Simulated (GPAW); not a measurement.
## Bands by layer and vacuum level of the (001) face of hcp Mg (5-atom slab)

Wanted: the bands by layer, the work function or ionisation potential, and valence spectra of the (001) face of hcp Mg (5-atom slab).

From the literature, measured:
- Work function, clean Mg(0001) work function: 3.84 eV (clean Mg surface, quoted literature value; literature value quoted for comparison; surface orientation of the measured sample not stated explicitly). Quoted in “O adsorption and incipient oxidation of the Mg(0001) surface”, 2003, arxiv:cond-mat/0307038.
- Relaxation, expansion of first interlayer distance relative to bulk spacing: 1.7 % (clean Mg(0001), quoted literature value; literature value quoted for comparison; temperature not stated). Quoted in “O adsorption and incipient oxidation of the Mg(0001) surface”, 2003, arxiv:cond-mat/0307038.

Calculated with GPAW 26.7.0; DFT, PBEsol, PAW datasets of GPAW, plane waves, scalar-relativistic.

## Step 1: The structure

The cell holds 5 atoms: 5 Mg. Its edges and angles: a = 3.209 Å, b = 3.209 Å, c = 24.423 Å, α = 90.0°, β = 90.0°, γ = 60.0°. It derives from Mg. How the cell was made: stoichiometric; both faces alike; layers: 5. Regions: L1, 1 atom (1 Mg); L2, 1 atom (1 Mg); L3, 1 atom (1 Mg); rest, 2 atoms (2 Mg). Vacuum lies along c.

Coordinates:

```cif
data_structure
_symmetry_space_group_name_H-M 'P 1'
_symmetry_Int_Tables_number 1
_cell_length_a 3.2090
_cell_length_b 3.2090
_cell_length_c 24.4228
_cell_angle_alpha 90.000
_cell_angle_beta 90.000
_cell_angle_gamma 60.000
_cell_volume 217.80
loop_
_atom_site_label
_atom_site_type_symbol
_atom_site_fract_x
_atom_site_fract_y
_atom_site_fract_z
_atom_site_occupancy
Mg1 Mg 0.00000 0.00000 0.71338 1
Mg2 Mg 0.66667 0.66667 0.60669 1
Mg3 Mg 0.00000 0.00000 0.50000 1
Mg4 Mg 0.66667 0.66667 0.39331 1
Mg5 Mg 0.00000 0.00000 0.28662 1
```

## Step 2: Relaxation

The cut or typed positions aren't at rest, and spectra shift with geometry, so the relaxation comes first. 1 atoms are held to stand for the bulk.

The input, run.py:

```python
import json
import numpy as np
from ase import Atoms
from ase.parallel import paropen
from gpaw import GPAW, PW, FermiDirac, Mixer, MixerDif, setup_paths
from ase.constraints import FixAtoms
from ase.optimize import BFGS

setup_paths.insert(0, '.')
atoms = Atoms(['Mg', 'Mg', 'Mg', 'Mg', 'Mg'],
              cell=[[3.209, 0.0, 0.0], [1.6045, 2.779076, 0.0], [0.0, 0.0, 24.422832]],
              scaled_positions=[[0.0, 0.0, 0.713383], [0.666667, 0.666667, 0.606691], [0.0, 0.0, 0.5], [0.666667, 0.666667, 0.393309], [0.0, 0.0, 0.286617]],
              pbc=(True, True, True))
params = dict(mode=PW(420),
              xc='PBEsol',
              kpts={'size': (12, 12, 1), 'gamma': True},
              occupations=FermiDirac(0.05),
              nbands=-8,
              maxiter=200,
              txt='gs.txt',
              mixer=Mixer(0.05, 8, 80))
atoms.set_constraint(FixAtoms([2]))
atoms.calc = calc = GPAW(**params)
opt = BFGS(atoms, trajectory='relax.traj', logfile='relax.log')
done = opt.run(fmax=0.03, steps=45)
atoms.get_potential_energy()
ef = calc.get_fermi_level()
nk, ns = len(calc.get_ibz_k_points()), calc.get_number_of_spins()
out = dict(free=atoms.get_potential_energy(force_consistent=True), ef=ef, nel=calc.get_number_of_electrons(), cell=atoms.cell[:], frac=atoms.get_scaled_positions(wrap=False),
           eig=[[calc.get_eigenvalues(k, s) for k in range(nk)] for s in range(ns)], forces=atoms.get_forces(apply_constraint=False), done=bool(done))
out['v'] = calc.get_electrostatic_potential().mean(axis=(0, 1))
with paropen('out.json', 'w') as f:
    json.dump(out, f, default=lambda a: a.tolist())
```

Run with:

```
$ gpaw-setup -f PBEsol Mg > setup.log
$ OMP_NUM_THREADS=1 mpirun -n 2 gpaw python run.py > run.log
```

Numbers of over 12 decimals in the logs are rounded to 6 here.

Log:

```text
__  _  _
 | _ |_)|_||  |
 |__||  | ||/\| - 26.7.0

units:  Angstrom and eV
cores:  2
OpenMP: True

Versions:

Paths:
        _gpaw.cpython-312-x86_64-linux-gnu.so

Git-hashes:

OMP_NUM_THREADS: 1

Environment variables:
  GPAW_CPUPY:          False
  GPAW_DEBUG:          False
  GPAW_MPI_BACKEND:    cgpaw
  GPAW_MPI_OPTIONS:    None
  GPAW_NO_C_EXTENSION: False
  GPAW_NO_GPU_MPI:     False
  GPAW_TRACE:          False
  GPAW_USE_GPUS:       False

Input parameters:
  mode=PW(ecut=420.0),
  kpts=MonkhorstPack(size=(12, 12, 1), gamma=True),
  maxiter=200,
  mixer=Pulay(name='pulay', nmaxold=8, beta=0.05, weight=80, sigma=0.015, g_ss=None),
  nbands=-8,
  occupations=Occupations(name='fermi-dirac', width=0.05, fixmagmom=False),
  xc=XC(name='PBEsol')

Diagonalizing LCAO Hamiltonian
Converting LCAO to pw mode

       Mg

                 Mg

       Mg

                 Mg

       Mg

Atoms  # Å, Bohr magnetons
|   | symbol |        x |        y |         z |    initial magnetic moments |
|---|--------|----------|----------|-----------|-----------------------------|
| 0 |     Mg | 0.000000 | 0.000000 | 17.422833 | ( 0.0000,  0.0000,  0.0000) |
| 1 |     Mg | 3.209002 | 1.852718 | 14.817112 | ( 0.0000,  0.0000,  0.0000) |
| 2 |     Mg | 0.000000 | 0.000000 | 12.211416 | ( 0.0000,  0.0000,  0.0000) |
| 3 |     Mg | 3.209002 | 1.852718 |  9.605720 | ( 0.0000,  0.0000,  0.0000) |
| 4 |     Mg | 0.000000 | 0.000000 |  6.999999 | ( 0.0000,  0.0000,  0.0000) |

Unit cell  # Å
| periodic |        x |        y |         z |   lengths |    angles |
|----------|----------|----------|-----------|-----------|-----------|
|      yes | 3.209000 | 0.000000 |  0.000000 |  3.209000 | 90.000000 |
|      yes | 1.604500 | 2.779076 |  0.000000 |  3.209000 | 90.000000 |
|      yes | 0.000000 | 0.000000 | 24.422832 | 24.422832 | 60.000004 |

Number of symmetries: 2
Symmetry operations  # r_c * U_cc + t_c -> r_c
|   | kind |            matrix            |
|---|------|------------------------------|
| 0 |  E   |  1, 0, 0,  0, 1, 0,  0, 0, 1 |
| 1 |  σ   |  1, 0, 0,  0, 1, 0,  0, 0,-1 |

BZ-sampling:
  Number of BZ points: 144
  Number of IBZ points: 74

  Monkhorst-Pack size: [12, 12, 1]
  Monkhorst-Pack shift: [0.041667, 0.041667, 0.0]

K-points  # in reciprocal-cell coordinates
|     |                                coordinates |     weight |
|-----|--------------------------------------------|------------|
|   0 | ( -0.00000000,  -0.00000000,   0.00000000) | 0.00694444 |
|   1 | ( -0.00000000,   0.08333333,   0.00000000) | 0.01388889 |
|   2 | ( -0.00000000,   0.16666667,   0.00000000) | 0.01388889 |
|   3 | ( -0.00000000,   0.25000000,   0.00000000) | 0.01388889 |
|   4 | ( -0.00000000,   0.33333333,   0.00000000) | 0.01388889 |
|   5 | ( -0.00000000,   0.41666667,   0.00000000) | 0.01388889 |
|   6 | ( -0.00000000,   0.50000000,   0.00000000) | 0.00694444 |
|   7 | (  0.08333333,  -0.41666667,   0.00000000) | 0.01388889 |
|   8 | (  0.08333333,  -0.33333333,   0.00000000) | 0.01388889 |
|   9 | (  0.08333333,  -0.25000000,   0.00000000) | 0.01388889 |
| ... |                                            |            |
|  73 | (  0.50000000,   0.50000000,   0.00000000) | 0.00694444 |

Plane wave coefficients: 4317
Cutoff: 420.0 eV

Spin-components: 1 (collinear spins)
Bands:           33
Projectors:      25
Spin-degeneracy: 2
Datatype:        complex128

  Storage: CPU
  Wave functions: 168_673_824 bytes (84_336_912 per core)
  Projectors: 97_115_232 bytes (48_557_616 per core)

Parallelization:
  kpt:    2
  domain: 1
  band:   1

Density:
  Valence electrons: 50.0
  Components: 1
  Grid points: [ 16  16 120]
  Charge: 0.0  # |e|

Potential:
  Grid points: [ 16  16 120]

species:
  Mg:
    name:    Magnesium
    Z:       12.0
    valence: 10
    core:    2
    charge:  0.0  # [|e|]
    compensation charges:
      type: gauss
      rc: 0.33  # [Å]
      lmax: 2
    cutoffs:
      filter: 1.86  # [Å]
      core: 0.54  # [Å]
    projectors
    | kind |    occ | energy [eV] | rcut [Å] |
    |------|--------|-------------|----------|
    |   2s |  2.000 |     -79.588 |    1.090 |
    |   3s |  2.000 |      -4.679 |    1.090 |
    |   2p |  6.000 |     -46.550 |    1.085 |
    |   3p |  0.000 |      -1.306 |    1.085 |
    |    d |        |       0.000 |    1.037 |

    Using partial waves for Mg as LCAO basis

Reference energy: -27188.426657  # eV

eigensolver:
  PPCG
  Converge bands: occupied
  niter=2

density mixing:
  Pulay-Mixer
  Linear mixing parameters: 0.05
  Old densities: 8
  Fourier metric: weight=80, sigma=0.015

occupation numbers:
  Fermi-Dirac:
    width: 0.0500  # eV

poisson solver:
  ecut: 3360.0  # eV

xc functional:
  name: PBEsol with 2 nearest neighbor stencil

Initialization done in: 7.150 s

convergence criteria:
- Maximum [total energy] change in last 3 cyles: 0.0005 eV / valence electron
- Maximum integral of absolute [dens]ity change: 0.0001 electrons / valence electron
- Maximum integral of absolute [eigenst]ate change: 4e-08 eV^2 / valence electron
maximum number of iterations: 200

SCF iterations
|iter     |     time |      energy | eigst |  dens |
|---------|----------|-------------|-------|-------|
|iter:   1|          |   -8.388096 | -0.07 |       |
|iter:   2|          |   -8.342868 | -1.80 | -1.51 |
|iter:   3|          |   -8.328947 | -2.74 | -1.56 |
|iter:   4|          |   -8.299400 | -2.70 | -1.59 |
|iter:   5|          |   -8.294629 | -2.59 | -1.78 |
|iter:   6|          |   -8.292528c| -3.25 | -2.30 |
|iter:   7|          |   -8.290633c| -3.99 | -2.53 |
|iter:   8|          |   -8.290485c| -4.80 | -2.99 |
|iter:   9|          |   -8.290376c| -5.01 | -3.17 |
|iter:  10|          |   -8.290366c| -5.86 | -3.91 |
|iter:  11|          |   -8.290366c| -6.68 | -4.13c|
|iter:  12|          |   -8.290364c| -6.81 | -4.15c|
|iter:  13|          |   -8.290365c| -7.62c| -4.83c|

Converged in 13 steps
SCF loop duration: 82.896 s (6.377 s/step)
Energy contributions relative to reference atoms: (reference = -27188.426657)

Energy contributions:
  Kinetic:          -9.782664
  Coulomb:          14.913869
  Zero:             -0.197357
  External:          0.000000
  Xc:              -13.212202
  Entropy:          -0.024022
  Spinorbit:         0.000000
  ----------------------------
  Free energy:      -8.302376
  Extrapolated:     -8.290365

dipole moment: (-17.606334, -10.165023, 0.000000)  # |e|*Ang

Fermi level: 0.120
Eigenvalues  # (at kpt = [-0.000, -0.000, 0.000])
| band index |      eig [eV] | occ [0-2] |
|------------|---------------|-----------|
|          0 |       -75.910 |     2.000 |
|        ... |               |           |
|         18 |       -42.576 |     2.000 |
|         19 |       -42.576 |     2.000 |
|         20 |        -6.543 |     2.000 |
|         21 |        -6.024 |     2.000 |
|         22 |        -5.134 |     2.000 |
|         23 |        -3.925 |     2.000 |
|         24 |        -2.404 |     2.000 |
|         25 |        -0.977 |     2.000 |
|         26 |         0.929 |     0.000 |
|         27 |         2.539 |     0.000 |
|         28 |         3.442 |     0.000 |
|         29 |         4.572 |     0.000 |
|         30 |         4.683 |     0.000 |
|         31 |         6.868 |     0.000 |
|         32 |        11.583 |     0.000 |

No gap
No difference between direct/indirect transitions

Forces  # eV/Ang
|        x |        y |        z |
|----------|----------|----------|
|  0.00000 |  0.00000 |  0.01645 |  # Mg   0
| -0.00001 | -0.00001 | -0.06202 |  # Mg   1
|  0.00000 |  0.00000 |  0.00000 |  # Mg   2
| -0.00001 | -0.00001 |  0.06202 |  # Mg   3
|  0.00000 |  0.00000 | -0.01645 |  # Mg   4

Force computation time: 0.490  # s

       Mg

                 Mg

       Mg

                 Mg

       Mg

Atoms  # Å, Bohr magnetons
|   | symbol |        x |        y |         z |    initial magnetic moments |
|---|--------|----------|----------|-----------|-----------------------------|
| 0 |     Mg | 0.000000 | 0.000000 | 17.423068 | ( 0.0000,  0.0000,  0.0000) |
| 1 |     Mg | 3.209001 | 1.852718 | 14.816226 | ( 0.0000,  0.0000,  0.0000) |
| 2 |     Mg | 0.000000 | 0.000000 | 12.211416 | ( 0.0000,  0.0000,  0.0000) |
| 3 |     Mg | 3.209001 | 1.852718 |  9.606606 | ( 0.0000,  0.0000,  0.0000) |
| 4 |     Mg | 0.000000 | 0.000000 |  6.999764 | ( 0.0000,  0.0000,  0.0000) |

Unit cell  # Å
| periodic |        x |        y |         z |   lengths |    angles |
|----------|----------|----------|-----------|-----------|-----------|
|      yes | 3.209000 | 0.000000 |  0.000000 |  3.209000 | 90.000000 |
|      yes | 1.604500 | 2.779076 |  0.000000 |  3.209000 | 90.000000 |
|      yes | 0.000000 | 0.000000 | 24.422832 | 24.422832 | 60.000004 |

Initialization done in: 0.898 s

convergence criteria:
- Maximum [total energy] change in last 3 cyles: 0.0005 eV / valence electron
- Maximum integral of absolute [dens]ity change: 0.0001 electrons / valence electron
- Maximum integral of absolute [eigenst]ate change: 4e-08 eV^2 / valence electron
maximum number of iterations: 200

SCF iterations
|iter     |     time |      energy | eigst |  dens |
|---------|----------|-------------|-------|-------|
|iter:   1|          |   -8.290752c| -5.16 |       |
|iter:   2|          |   -8.290487c| -5.88 | -3.16 |
|iter:   3|          |   -8.290480c| -6.60 | -3.69 |
|iter:   4|          |   -8.290490c| -6.24 | -3.86 |
|iter:   5|          |   -8.290489c| -7.06 | -4.53c|
|iter:   6|          |   -8.290488c| -7.72c| -4.75c|

Converged in 6 steps
SCF loop duration: 35.273 s (5.879 s/step)
Energy contributions relative to reference atoms: (reference = -27188.426657)

Energy contributions:
  Kinetic:          -9.787387
  Coulomb:          14.917414
  Zero:             -0.197138
  External:          0.000000
  Xc:              -13.211373
  Entropy:          -0.024008
  Spinorbit:         0.000000
  ----------------------------
  Free energy:      -8.302492
  Extrapolated:     -8.290488

dipole moment: (-17.606302, -10.165005, -0.000022)  # |e|*Ang

Fermi level: 0.120
Eigenvalues  # (at kpt = [-0.000, -0.000, 0.000])
| band index |      eig [eV] | occ [0-2] |
|------------|---------------|-----------|
|          0 |       -75.910 |     2.000 |
|        ... |               |           |
|         18 |       -42.575 |     2.000 |
|         19 |       -42.575 |     2.000 |
|         20 |        -6.543 |     2.000 |
|         21 |        -6.024 |     2.000 |
|         22 |        -5.134 |     2.000 |
|         23 |        -3.926 |     2.000 |
|         24 |        -2.405 |     2.000 |
|         25 |        -0.977 |     2.000 |
|         26 |         0.929 |     0.000 |
|         27 |         2.538 |     0.000 |
|         28 |         3.442 |     0.000 |
|         29 |         4.572 |     0.000 |
|         30 |         4.683 |     0.000 |
|         31 |         6.868 |     0.000 |
|         32 |        11.557 |     0.000 |

No gap
No difference between direct/indirect transitions

Forces  # eV/Ang
|        x |        y |        z |
|----------|----------|----------|
|  0.00000 |  0.00000 |  0.01403 |  # Mg   0
| -0.00001 | -0.00000 | -0.05854 |  # Mg   1
|  0.00000 |  0.00000 |  0.00000 |  # Mg   2
| -0.00001 | -0.00000 |  0.05854 |  # Mg   3
|  0.00000 |  0.00000 | -0.01403 |  # Mg   4

Force computation time: 0.539  # s

       Mg

                 Mg

       Mg

                 Mg

       Mg

Atoms  # Å, Bohr magnetons
|   | symbol |        x |        y |         z |    initial magnetic moments |
|---|--------|----------|----------|-----------|-----------------------------|
| 0 |     Mg | 0.000000 | 0.000000 | 17.426326 | ( 0.0000,  0.0000,  0.0000) |
| 1 |     Mg | 3.209000 | 1.852717 | 14.802647 | ( 0.0000,  0.0000,  0.0000) |
| 2 |     Mg | 0.000000 | 0.000000 | 12.211416 | ( 0.0000,  0.0000,  0.0000) |
| 3 |     Mg | 3.209000 | 1.852717 |  9.620185 | ( 0.0000,  0.0000,  0.0000) |
| 4 |     Mg | 0.000000 | 0.000000 |  6.996506 | ( 0.0000,  0.0000,  0.0000) |

Unit cell  # Å
| periodic |        x |        y |         z |   lengths |    angles |
|----------|----------|----------|-----------|-----------|-----------|
|      yes | 3.209000 | 0.000000 |  0.000000 |  3.209000 | 90.000000 |
|      yes | 1.604500 | 2.779076 |  0.000000 |  3.209000 | 90.000000 |
|      yes | 0.000000 | 0.000000 | 24.422832 | 24.422832 | 60.000004 |

Initialization done in: 0.921 s

convergence criteria:
- Maximum [total energy] change in last 3 cyles: 0.0005 eV / valence electron
- Maximum integral of absolute [dens]ity change: 0.0001 electrons / valence electron
- Maximum integral of absolute [eigenst]ate change: 4e-08 eV^2 / valence electron
maximum number of iterations: 200

SCF iterations
|iter     |     time |      energy | eigst |  dens |
|---------|----------|-------------|-------|-------|
|iter:   1|          |   -8.360049 | -2.76 |       |
|iter:   2|          |   -8.296683 | -3.48 | -1.96 |
|iter:   3|          |   -8.293889 | -4.18 | -2.52 |
|iter:   4|          |   -8.292293c| -4.00 | -2.70 |
|iter:   5|          |   -8.292152c| -5.21 | -3.35 |
|iter:   6|          |   -8.291751c| -4.49 | -3.35 |
|iter:   7|          |   -8.291739c| -6.02 | -3.73 |
|iter:   8|          |   -8.291723c| -5.95 | -3.82 |
|iter:   9|          |   -8.291723c| -7.41c| -4.42c|

Converged in 9 steps
SCF loop duration: 52.344 s (5.816 s/step)
Energy contributions relative to reference atoms: (reference = -27188.426657)

Energy contributions:
  Kinetic:          -9.847264
  Coulomb:          14.962988
  Zero:             -0.197160
  External:          0.000000
  Xc:              -13.198371
  Entropy:          -0.023831
  Spinorbit:         0.000000
  ----------------------------
  Free energy:      -8.303638
  Extrapolated:     -8.291723

dipole moment: (-17.606278, -10.164992, -0.000588)  # |e|*Ang

Fermi level: 0.119
Eigenvalues  # (at kpt = [-0.000, -0.000, 0.000])
| band index |      eig [eV] | occ [0-2] |
|------------|---------------|-----------|
|          0 |       -75.916 |     2.000 |
|        ... |               |           |
|         18 |       -42.565 |     2.000 |
|         19 |       -42.565 |     2.000 |
|         20 |        -6.549 |     2.000 |
|         21 |        -6.011 |     2.000 |
|         22 |        -5.129 |     2.000 |
|         23 |        -3.937 |     2.000 |
|         24 |        -2.405 |     2.000 |
|         25 |        -0.979 |     2.000 |
|         26 |         0.930 |     0.000 |
|         27 |         2.531 |     0.000 |
|         28 |         3.442 |     0.000 |
|         29 |         4.570 |     0.000 |
|         30 |         4.682 |     0.000 |
|         31 |         6.866 |     0.000 |
|         32 |         6.918 |     0.000 |

No gap
No difference between direct/indirect transitions

Forces  # eV/Ang
|        x |        y |        z |
|----------|----------|----------|
| -0.00000 | -0.00000 | -0.00354 |  # Mg   0
| -0.00001 | -0.00000 | -0.01611 |  # Mg   1
| -0.00000 | -0.00000 |  0.00000 |  # Mg   2
| -0.00001 | -0.00000 |  0.01611 |  # Mg   3
| -0.00000 | -0.00000 |  0.00354 |  # Mg   4

Force computation time: 0.481  # s

timing:  # [seconds]
  Total:  181.365  # ━━━━━━━━━━━━━━━━━━━━━━━━━━━━━━━━━━━━━━━━━━━━━━━━━━━━━━━━
  Init:     6.650  # ━━
  SCF:    170.513  # ━━━━━━━━━━━━━━━━━━━━━━━━━━━━━━━━━━━━━━━━━━━━━━━━━━━━╸
  Forces:   1.511  # ╸
  Move:     1.818  # ╸

Max RSS: 320.141  # MiB
```

Wall time 3.1 min (2 MPI ranks of Intel Xeon at 2.80GHz (Skylake/Cascade Lake), shared host); 6 min of CPU time.

Relaxation path:

| step | energy less that of the first step (eV) | largest force (eV/Å) |
| --- | --- | --- |
| 1 | 0.0000 | 0.0620 |
| 2 | -0.0001 | 0.0585 |
| 3 | -0.0014 | 0.0161 |

The atoms that moved most (Å):

| atom | dx | dy | dz | length |
| --- | --- | --- | --- | --- |
| Mg4 | 0.000 | 0.000 | 0.014 | 0.014 |
| Mg2 | 0.000 | 0.000 | -0.014 | 0.014 |

Final coordinates:

```cif
data_structure
_symmetry_space_group_name_H-M 'P 1'
_symmetry_Int_Tables_number 1
_cell_length_a 3.2090
_cell_length_b 3.2090
_cell_length_c 24.4228
_cell_angle_alpha 90.000
_cell_angle_beta 90.000
_cell_angle_gamma 60.000
_cell_volume 217.80
loop_
_atom_site_label
_atom_site_type_symbol
_atom_site_fract_x
_atom_site_fract_y
_atom_site_fract_z
_atom_site_occupancy
Mg1 Mg 0.00000 0.00000 0.71353 1
Mg2 Mg 0.66667 0.66667 0.60610 1
Mg3 Mg 0.00000 0.00000 0.50000 1
Mg4 Mg 0.66667 0.66667 0.39390 1
Mg5 Mg 0.00000 0.00000 0.28647 1
```

Numbers from this step:

```
free energy               : -8.304 eV
Fermi energy              : 0.1194 eV
work function, upper face : 3.812 eV
work function, lower face : 3.812 eV
```

The relaxation ends 0.3 meV an atom lower, with a reported largest force of 0.016 eV/Å.

(Part 1 of 2 ends here.)

[Logs are printed without paths, hosts, clocks, repeated set-up lines and the standing remarks that a program may print on its own settings, such as how far it seeks lower states.]

[Hosts, paths, dates, database ids (printed as entryN), source tags and the programs' standing remarks are cut or masked in the printed files.]

[Maps of the electrostatic potential energy from the unnamed code leave out the sawtooth potential of an applied field or a dipole correction, so their vacuum need not be flat; work functions include it.]
